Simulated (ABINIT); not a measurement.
An input for ABINIT 10.8.3 (PtSeS (P3m1)):

```
acell 3*1.0 Angstrom
rprim 
  3.682483399834 -0.000000000008 0.000000000000
  -1.841241699910 3.189124173275 0.000000000000
  0.000000000000 0.000000000000 5.426380000000
ntypat 3
znucl 78 34 16
natom 3
typat 1 2 3
xred 
  0.333333333333 0.666666666667 0.008069000000
  -0.000000000000 0.000000000000 0.761670000000
  0.666666666667 0.333333333333 0.230261000000
pp_dirpath "pseudos"
pseudos "Pt.upf, Se.upf, S.upf"
ecut 39
ngkpt 3 3 2
nshiftk 1
shiftk 0 0 0
kptopt 1
chksymbreak 0
istwfk *1
occopt 1
irdwfk 1
optdriver 3
nband 143
ecuteps 4
inclvkb 2
awtr 1
symchi 1
gwcalctyp 1
nfreqre 0
nfreqim 8
gwrpacorr 1
indata_prefix "in"
outdata_prefix "out"
tmpdata_prefix "tmp"
```

```sh
OMP_NUM_THREADS=1 mpirun -n 4 abinit run.abi > log
```

Question: Estimate wall time and host memory on 4 MPI ranks of Arm Neoverse V1, shared host.

It took 43 s; on shared hardware allow 21 s to 85 s. Peak host memory was 0.91 GiB.

[Paths, hosts, dates, memory and timing lines, banners, echoed tables and standing remarks are left out of the program output.]

[Logs are printed without paths, hosts, clocks, repeated set-up lines and the standing remarks that a program may print on its own settings, such as how far it seeks lower states.]

[Runs of the session that timed out or met a known fault of the program may be left out.]

[Hosts, paths, dates, database ids (printed as entryN), source tags and the programs' standing remarks are cut or masked in the printed files.]

[G0W0 gaps are taken among the corrected bands and points alone; a level outside them can change the order at an edge.]

[Where the unnamed code stands beside ABINIT at settings called matched, ABINIT's density can come from a denser mesh and the files from another edition; pairs whose starting gaps differed by over 0.03 eV were left out, so agreement reads better than it is.]
